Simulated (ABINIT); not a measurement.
# ZnS2 (Pa-3): a self-consistent loop beyond G0W0, cycle by cycle

Wanted: G0W0 and self-consistent gaps of ZnS2 (Pa-3), with the cost of the cycles.

Main program and level: ABINIT 10.8.3; LDA and many-body steps on it, plane waves.

### 1. The structure

It takes space group Pa-3 (No. 205, cubic). Conventional cell: a = 5.945 Å, b = 5.945 Å, c = 5.945 Å, α = 90.00°, β = 90.00°, γ = 90.00°. Nearest to Zn lie 6 S at 2.52 Å. Nearest to S lie 1 S at 2.06 Å and 3 Zn at 2.52 Å. Farther neighbours and most contacts between anions are not listed.

The cell and positions are those that the Materials Project relaxed with its own functionals (PBE, PBE+U or r2SCAN), kept fixed.

### 2. Empty states on the mesh, 2×2×2 mesh, 282 bands

This step: ABINIT 10.8.3; DFT, LDA, plane waves, norm-conserving pseudopotentials.

The sums over transitions need many empty states on a uniform mesh; this step solves for them.

Input file run.abi:

```
acell 3*1.0 Angstrom
rprim 
  5.945430460000 0.000000000000 0.000000000000
  0.000000000000 5.945430460000 0.000000000000
  0.000000000000 0.000000000000 5.945430460000
ntypat 2
znucl 30 16
natom 12
typat 1 1 1 1 2 2 2 2 2 2 2 2
xred 
  0.500000000000 0.500000000000 0.000000000000
  0.500000000000 0.000000000000 0.500000000000
  0.000000000000 0.500000000000 0.500000000000
  0.000000000000 0.000000000000 0.000000000000
  0.100246390000 0.899753610000 0.399753610000
  0.899753610000 0.399753610000 0.100246390000
  0.399753610000 0.100246390000 0.899753610000
  0.600246390000 0.600246390000 0.600246390000
  0.899753610000 0.100246390000 0.600246390000
  0.100246390000 0.600246390000 0.899753610000
  0.600246390000 0.899753610000 0.100246390000
  0.399753610000 0.399753610000 0.399753610000
pp_dirpath "pseudos"
pseudos "Zn.upf, S.upf"
ecut 30
ngkpt 2 2 2
nshiftk 1
shiftk 0 0 0
kptopt 1
chksymbreak 0
iscf -2
irdden 1
istwfk *1
nband 282
nbdbuf 24
tolwfr 1e-09
nstep 60
prtvol 0
indata_prefix "in"
outdata_prefix "out"
tmpdata_prefix "tmp"
```

The run is started by

```
> OMP_NUM_THREADS=1 mpirun -n 4 abinit run.abi > log
```

Numbers of over 12 decimals in the logs are rounded to 6 here.

Log:

```text
.Version 10.8.3 of ABINIT. v10.8.2 released Aug 2026.

 Symmetries : space group Pa -3 (#205); Bravais cP (primitive cubic)
[... echo of the input left out ...]
== DATASET  1 ==================================================================
-   mpi_nproc: 4, omp_nthreads: 1 (-1 if OMP is not activated)

--- !DatasetInfo
iteration_state: {dtset: 1, }
dimensions: {natom: 12, nkpt: 4, mband: 282, nsppol: 1, nspinor: 1, nspden: 1, mpw: 11152, }
cutoff_energies: {ecut:  30.0, pawecutdg:  -1.0, }
[...]
1.95169    1.95718    1.95718    1.95718    1.96183    1.96630    1.96630    1.96630
   1.97544    1.97544    1.97545    1.98488    1.98488    1.98489    1.99192    1.99194
   2.04162    2.04203
 prteigrs : prtvol=0 or 1, do not print more k-points.

== END DATASET(S) ==============================================================
================================================================================

 -outvars: echo values of variables after computation  --------
            nband         282
             nkpt           4
          spgroup         205
 [... the other variables as echoed above ...]

 Calculation completed.
```

Elapsed: 3.3 min, on 4 MPI ranks of Intel Xeon Platinum 8488C (Sapphire Rapids), shared host; peak memory 0.64 GiB.

This step gave:

```
gap                                                           : 1.640 eV
k of the valence top                                          : 0, 0, 0
k of the conduction bottom                                    : 0, 0, 0
least direct gap                                              : 1.640 eV
k points computed                                             : 4
lowest point of the top converged band, above the valence top : 45.36 eV
```

On this mesh the gap is 1.640 eV.

The density comes from a self-consistent run that is not shown.

### 3. Screening, 2×2×2 mesh, 258 bands, screening to 106.1 eV

The RPA dielectric matrix is built and inverted for each q.

This step: RPA screening on LDA, plane waves, norm-conserving pseudopotentials.

run.abi, as its differences from that of step 2:

```diff
@@ -30,10 +30,11 @@
 chksymbreak 0
-iscf -2
-irdden 1
 istwfk *1
-nband 282
-nbdbuf 24
-tolwfr 1e-09
-nstep 60
-prtvol 0
+occopt 1
+irdwfk 1
+optdriver 3
+nband 258
+ecuteps 3.9
+inclvkb 2
+awtr 1
+symchi 1
 indata_prefix "in"
```

Log:

```text
.Version 10.8.3 of ABINIT. v10.8.2 released Aug 2026.

 Symmetries : space group Pa -3 (#205); Bravais cP (primitive cubic)
[... echo of the input left out ...]
== DATASET  1 ==================================================================
-   mpi_nproc: 4, omp_nthreads: 1 (-1 if OMP is not activated)

--- !DatasetInfo
iteration_state: {dtset: 1, }
dimensions: {natom: 12, nkpt: 4, mband: 258, nsppol: 1, nspinor: 1, nspden: 1, mpw: 11152, }
cutoff_energies: {ecut:  30.0, pawecutdg:  -1.0, }
electrons: {nelect:   1.28000000E+02, charge:   0.00000000E+00, occopt:   1.00000000E+00, tsmear:   1.00000000E-02, }

 SCREENING: Calculation of the susceptibility and dielectric matrices

 Based on a program developped by R.W. Godby, V. Olevano, G. Onida, and L. Reining.
 Incorporated in ABINIT by V. Olevano, G.-M. Rignanese, and M. Torrent.
.Using double precision arithmetic ; gwpc =  8

[... cell and pseudopotentials left out ...]
--------------------------------------------------------------------------------

 ==== K-mesh for the wavefunctions ====
 Number of points in the irreducible wedge :     4
[... list of points left out ...]
 Together with 24 symmetry operations and time-reversal symmetry
 yields     8 points in the full Brillouin Zone.

 ==== Q-mesh for the screening function ====
 Number of points in the irreducible wedge :     4
[... list of points left out ...]
 Together with 24 symmetry operations and time-reversal symmetry
 yields     8 points in the full Brillouin Zone.

 setmesh: FFT mesh size selected  =    40x   40x   40
          total number of points  =        64000

 vcoul_init : cutoff-mode = AUXILIARY_FUNCTION
 q-points for optical limit:   1
     1)      0.000010    0.000020    0.000030

- screening: taking advantage of time-reversal symmetry
- Maximum band index for partially occupied states nbvw = 64
- Remaining bands to be divided among processors   nbcw = 194
- Number of bands treated by each node ~48

 Number of electrons calculated from density =  128.0000; Expected =  128.0000
 average of density, n =  0.090253
 r_s =    1.3830
 omega_plasma =   28.9793 [eV]

 calculating chi0 at frequencies [eV] :
  1    0.000000E+00    0.000000E+00
  2    0.000000E+00    2.897926E+01

--------------------------------------------------------------------------------
  q-point number  1        q = ( 0.000000, 0.000000, 0.000000) [r.l.u.]
--------------------------------------------------------------------------------
[... chi0 elements left out ...]
 For q-point:  0.000010 0.000020 0.000030
  dielectric constant =   9.6136
  dielectric constant without local fields =  10.6248

  Average fulfillment of the sum rule on Im[epsilon] for q-point    1 :     39.99  [%]
[... wings left out ...]
  q-point number  2        q = ( 0.500000, 0.000000, 0.000000) [r.l.u.]
--------------------------------------------------------------------------------
[... chi0 elements left out ...]
  Average fulfillment of the sum rule on Im[epsilon] for q-point    2 :     42.73  [%]

 [... 2 further q-points ...]
```

Wall time 5.4 min (4 MPI ranks); peak memory 3 GiB; 22 min of CPU time.

Numbers from this step:

```yaml
eps_infinity_with_local_fields_on_this_mesh_along_the_program_s_q_direction: 9.614
the_same_without_local_fields: 10.62
plasma_frequency: 28.98 eV
plane_waves_in_the_screening_matrix: 485
```

Local fields lower ε∞ by 10 %. On a Γ-centred mesh this coarse the value itself is usually too large, while a short band sum pulls it down.

### 4. G0W0

The self-energy is evaluated for the states that the input lists, and the levels follow from it, in one-shot runs by the linearised quasiparticle equation.

This step: G0W0 on LDA, plane waves, norm-conserving pseudopotentials.

run.abi, as its differences from that of step 3:

```diff
@@ -33,8 +33,15 @@
 irdwfk 1
-optdriver 3
+optdriver 4
 nband 258
+gwcalctyp 0
+ecutsigx 30
+symsigma 1
+nkptgw 1
+kptgw 
+  0.0000000000 0.0000000000 0.0000000000
+bdgw 
+  63 66
 ecuteps 3.9
-inclvkb 2
-awtr 1
-symchi 1
+irdscr 1
+ppmodel 1
 indata_prefix "in"
```

Log:

```text
.Version 10.8.3 of ABINIT. v10.8.2 released Aug 2026.

 Symmetries : space group Pa -3 (#205); Bravais cP (primitive cubic)
[... echo of the input left out ...]
== DATASET  1 ==================================================================
-   mpi_nproc: 4, omp_nthreads: 1 (-1 if OMP is not activated)

--- !DatasetInfo
iteration_state: {dtset: 1, }
dimensions: {natom: 12, nkpt: 4, mband: 258, nsppol: 1, nspinor: 1, nspden: 1, mpw: 11152, }
cutoff_energies: {ecut:  30.0, pawecutdg:  -1.0, }
electrons: {nelect:   1.28000000E+02, charge:   0.00000000E+00, occopt:   1.00000000E+00, tsmear:   1.00000000E-02, }

 SIGMA: Calculation of the GW corrections

 Based on a program developped by R.W. Godby, V. Olevano, G. Onida, and L. Reining.
 Incorporated in ABINIT by V. Olevano, G.-M. Rignanese, and M. Torrent.
.Using double precision arithmetic ; gwpc =  8

[... cell and pseudopotentials left out ...]
--------------------------------------------------------------------------------

 ==== K-mesh for the wavefunctions ====
 Number of points in the irreducible wedge :     4
[... list of points left out ...]
 Together with 24 symmetry operations and time-reversal symmetry
 yields     8 points in the full Brillouin Zone.

 ==== Q-mesh for screening function ====
 Number of points in the irreducible wedge :     4
[... list of points left out ...]
 Together with 24 symmetry operations and time-reversal symmetry
 yields     8 points in the full Brillouin Zone.

 vcoul_init : cutoff-mode = AUXILIARY_FUNCTION
 q-points for optical limit:   1
     1)      0.000010    0.000020    0.000030
 setmesh: FFT mesh size selected  =    60x   60x   60
          total number of points  =       216000

 Number of electrons calculated from density =  128.0000; Expected =  128.0000
 average of density, n =  0.090253
 r_s =    1.3830
 omega_plasma =   28.9793 [eV]

 === KS Band Gaps ===
  >>>> For spin  1
   Minimum direct gap =   1.6397 [eV], located at k-point      :   0.0000  0.0000  0.0000
   Fundamental gap    =   1.6397 [eV], Top of valence bands at :   0.0000  0.0000  0.0000
                                       Bottom of conduction at :   0.0000  0.0000  0.0000
 SIGMA fundamental parameters:
 PLASMON POLE MODEL  1
 number of plane-waves for SigmaX                11067
 number of plane-waves for SigmaC and W            485
 number of plane-waves for wavefunctions         11067
 number of bands                                   258
 number of independent spin polarizations            1
 number of spinorial components                      1
 number of k-points in IBZ                           4
 number of q-points in IBZ                           4
 number of symmetry operations                      24
 number of k-points in BZ                            8
 number of q-points in BZ                            8
 number of frequencies for dSigma/dE                 9
 frequency step for dSigma/dE [eV]                0.25
 number of omega for Sigma on real axis              0
 max omega for Sigma on real axis  [eV]           0.00
 zcut for avoiding poles [eV]                     0.10

 EPSILON^-1 parameters (SCR file):
 dimension of the eps^-1 matrix on file            485
 dimension of the eps^-1 matrix used               485
 number of plane-waves for wavefunctions         11067
 number of bands                                   258
 number of q-points in IBZ                           4
 number of frequencies                               2
 number of real frequencies                          1
 number of imag frequencies                          1

 matrix elements of self-energy operator (all in [eV])

 Perturbative Calculation

--- !SelfEnergy_ee
iteration_state: {dtset: 1, }
kpoint     : [   0.000,    0.000,    0.000, ]
spin       : 1
KS_gap     :    1.640
QP_gap     :    2.671
Delta_QP_KS:    1.031
data: !SigmaeeData |
     Band     E0 <VxcDFT>   SigX SigC(E0)      Z dSigC/dE  Sig(E)    E-E0       E
       63   5.708 -15.516 -18.122   2.256   0.785  -0.274 -15.790  -0.275   5.433
       64   5.708 -15.516 -18.122   2.256   0.785  -0.274 -15.790  -0.275   5.433
       65   7.348 -11.786  -6.981  -3.850   0.792  -0.263 -11.030   0.756   8.104
       66   7.832 -13.778  -8.628  -3.864   0.798  -0.252 -12.751   1.027   8.859

== END DATASET(S) ==============================================================
================================================================================

 -outvars: echo values of variables after computation  --------
           etotal      0.0000000000E+00
            nband         258
             nkpt           4
          spgroup         205
 [... the other variables as echoed above ...]

 Calculation completed.
```

Elapsed: 14 s, on 4 MPI ranks; peak memory 1.8 GiB; 55 s of CPU time.

This step gave:

- G0W0 gap on the points computed: 2.671 eV
- starting gap on the mesh: 1.640 eV
- k of the valence top: 0, 0, 0
- k of the conduction bottom: 0, 0, 0
- Z at the valence top: 0.785
- Z at the conduction bottom: 0.792
- least direct G0W0 gap on the computed points: 2.671 eV

The gap on the mesh goes from 1.64 eV to 2.67 eV, a correction of +1.03 eV.

### 5. evGW0, cycle 1

This step: evGW0 on LDA, plane waves, norm-conserving pseudopotentials.

run.abi, as its differences from that of step 4:

```diff
@@ -35,10 +35,16 @@
 nband 258
-gwcalctyp 0
+gwcalctyp 10
 ecutsigx 30
 symsigma 1
-nkptgw 1
+nkptgw 4
 kptgw 
   0.0000000000 0.0000000000 0.0000000000
+  0.5000000000 0.0000000000 0.0000000000
+  0.5000000000 0.5000000000 0.0000000000
+  0.5000000000 0.5000000000 0.5000000000
 bdgw 
-  63 66
+  25 84
+  25 84
+  25 84
+  25 84
 ecuteps 3.9
```

Log:

```text
.Version 10.8.3 of ABINIT. v10.8.2 released Aug 2026.

 Symmetries : space group Pa -3 (#205); Bravais cP (primitive cubic)
[... echo of the input left out ...]
== DATASET  1 ==================================================================
-   mpi_nproc: 4, omp_nthreads: 1 (-1 if OMP is not activated)

--- !DatasetInfo
iteration_state: {dtset: 1, }
dimensions: {natom: 12, nkpt: 4, mband: 258, nsppol: 1, nspinor: 1, nspden: 1, mpw: 11152, }
cutoff_energies: {ecut:  30.0, pawecutdg:  -1.0, }
electrons: {nelect:   1.28000000E+02, charge:   0.00000000E+00, occopt:   1.00000000E+00, tsmear:   1.00000000E-02, }

 SIGMA: Calculation of the GW corrections

 Based on a program developped by R.W. Godby, V. Olevano, G. Onida, and L. Reining.
 Incorporated in ABINIT by V. Olevano, G.-M. Rignanese, and M. Torrent.
.Using double precision arithmetic ; gwpc =  8

[... cell and pseudopotentials left out ...]
--------------------------------------------------------------------------------

 ==== K-mesh for the wavefunctions ====
 Number of points in the irreducible wedge :     4
[... list of points left out ...]
 Together with 24 symmetry operations and time-reversal symmetry
 yields     8 points in the full Brillouin Zone.

 ==== Q-mesh for screening function ====
 Number of points in the irreducible wedge :     4
[... list of points left out ...]
 Together with 24 symmetry operations and time-reversal symmetry
 yields     8 points in the full Brillouin Zone.

 vcoul_init : cutoff-mode = AUXILIARY_FUNCTION
 q-points for optical limit:   1
     1)      0.000010    0.000020    0.000030
 setmesh: FFT mesh size selected  =    60x   60x   60
          total number of points  =       216000

 Number of electrons calculated from density =  128.0000; Expected =  128.0000
[...]
--- !SelfEnergy_ee
iteration_state: {dtset: 1, }
kpoint     : [   0.500,    0.500,    0.000, ]
spin       : 1
KS_gap     :    3.338
QP_gap     :    4.423
Delta_QP_KS:    1.084
data: !SigmaeeData |
     Band     E_DFT   <VxcDFT>   E(N-1)  <Hhartree>   SigX  SigC[E(N-1)]    Z     dSigC/dE  Sig[E(N)]  DeltaE  E(N)_pert E(N)_diago
[...]
--- !SelfEnergy_ee
iteration_state: {dtset: 1, }
kpoint     : [   0.500,    0.500,    0.500, ]
spin       : 1
KS_gap     :    4.187
QP_gap     :    5.405
Delta_QP_KS:    1.218
data: !SigmaeeData |
     Band     E_DFT   <VxcDFT>   E(N-1)  <Hhartree>   SigX  SigC[E(N-1)]    Z     dSigC/dE  Sig[E(N)]  DeltaE  E(N)_pert E(N)_diago
[...]
83    12.492   -11.944    12.492    24.437    -6.601    -4.232     0.806    -0.241   -11.049     0.895    13.388    13.713
       84    12.492   -11.944    12.492    24.437    -6.601    -4.232     0.806    -0.241   -11.049     0.895    13.388    13.713

 New Fermi energy :        2.510148E-01 Ha ,    6.830461E+00 eV

 === QP Band Gaps ===
  >>>> For spin  1
   Minimum direct gap =   2.9448 [eV], located at k-point      :   0.0000  0.0000  0.0000
   Fundamental gap    =   2.9448 [eV], Top of valence bands at :   0.0000  0.0000  0.0000
                                       Bottom of conduction at :   0.0000  0.0000  0.0000

 writing QP data on file : out_QPS

 Convergence of QP corrections
 >>>>> For spin  1 <<<<<
.  kptgw no:  1; Maximum DeltaE = (********   0.000) for band index: 17
.  kptgw no:  2; Maximum DeltaE = (   1.056   0.000) for band index: 20
.  kptgw no:  3; Maximum DeltaE = (   0.971   0.000) for band index: 20
.  kptgw no:  4; Maximum DeltaE = (   0.880   0.000) for band index: 16

== END DATASET(S) ==============================================================
================================================================================

 -outvars: echo values of variables after computation  --------
           etotal      0.0000000000E+00
            nband         258
             nkpt           4
          spgroup         205
 [... the other variables as echoed above ...]

 Calculation completed.
```

Wall time 16 min (4 MPI ranks); peak memory 5.4 GiB.

This step gave:

- quasiparticle gap on the mesh: 2.945 eV
- gap of the density functional on the mesh: 1.640 eV
- k of the valence top: 0, 0, 0
- k of the conduction bottom: 0, 0, 0
- Z at the valence top: 0.785
- Z at the conduction bottom: 0.792
- least direct quasiparticle gap on the computed points: 2.945 eV

Against G0W0 in ABINIT (2×2×2 mesh, 258 bands, screening to 106.1 eV, Godby-Needs plasmon pole), the gap moves by +0.274 eV. This first cycle still uses the starting levels; it takes the full correction, at all points of the mesh, and its linearised value is 2.671 eV.

### 6. evGW0, cycle 2

The corrected levels of the last cycle go back in.

run.abi, as its differences from that of step 5:

```diff
@@ -52,2 +52,3 @@
 ppmodel 1
+irdqps 1
 indata_prefix "in"
```

Log:

```text
.Version 10.8.3 of ABINIT. v10.8.2 released Aug 2026.

 Symmetries : space group Pa -3 (#205); Bravais cP (primitive cubic)
[... echo of the input left out ...]
== DATASET  1 ==================================================================
-   mpi_nproc: 4, omp_nthreads: 1 (-1 if OMP is not activated)

--- !DatasetInfo
iteration_state: {dtset: 1, }
dimensions: {natom: 12, nkpt: 4, mband: 258, nsppol: 1, nspinor: 1, nspden: 1, mpw: 11152, }
cutoff_energies: {ecut:  30.0, pawecutdg:  -1.0, }
[...]
.  kptgw no:  2; Maximum DeltaE = (   0.041  -0.001) for band index: 53
.  kptgw no:  3; Maximum DeltaE = (   0.030  -0.000) for band index: 57
.  kptgw no:  4; Maximum DeltaE = (   0.039   0.002) for band index: 48

== END DATASET(S) ==============================================================
================================================================================

 -outvars: echo values of variables after computation  --------
           etotal      0.0000000000E+00
            nband         258
             nkpt           4
          spgroup         205
 [... the other variables as echoed above ...]

 Calculation completed.
```

Wall time 16 min (4 MPI ranks); peak memory 5.4 GiB; 65 min of CPU time.

This step gave:

| Item | Value |
| --- | --- |
| quasiparticle gap on the mesh | 2.803 eV |
| gap of the density functional on the mesh | 1.640 eV |
| k of the valence top | 0, 0, 0 |
| k of the conduction bottom | 0, 0, 0 |
| least direct quasiparticle gap on the computed points | 2.803 eV |

Against the cycle before, the gap moves by −0.142 eV.

(Part 1 of 2 ends here.)

[Paths, hosts, dates, memory and timing lines, banners, echoed tables and standing remarks are left out of the program output.]

[Logs are printed without paths, hosts, clocks, repeated set-up lines and the standing remarks that a program may print on its own settings, such as how far it seeks lower states.]

[Runs of the session that timed out or met a known fault of the program may be left out.]

[Hosts, paths, dates, database ids (printed as entryN), source tags and the programs' standing remarks are cut or masked in the printed files.]

[G0W0 gaps are taken among the corrected bands and points alone; a level outside them can change the order at an edge.]

[Where the unnamed code stands beside ABINIT at settings called matched, ABINIT's density can come from a denser mesh and the files from another edition; pairs whose starting gaps differed by over 0.03 eV were left out, so agreement reads better than it is.]
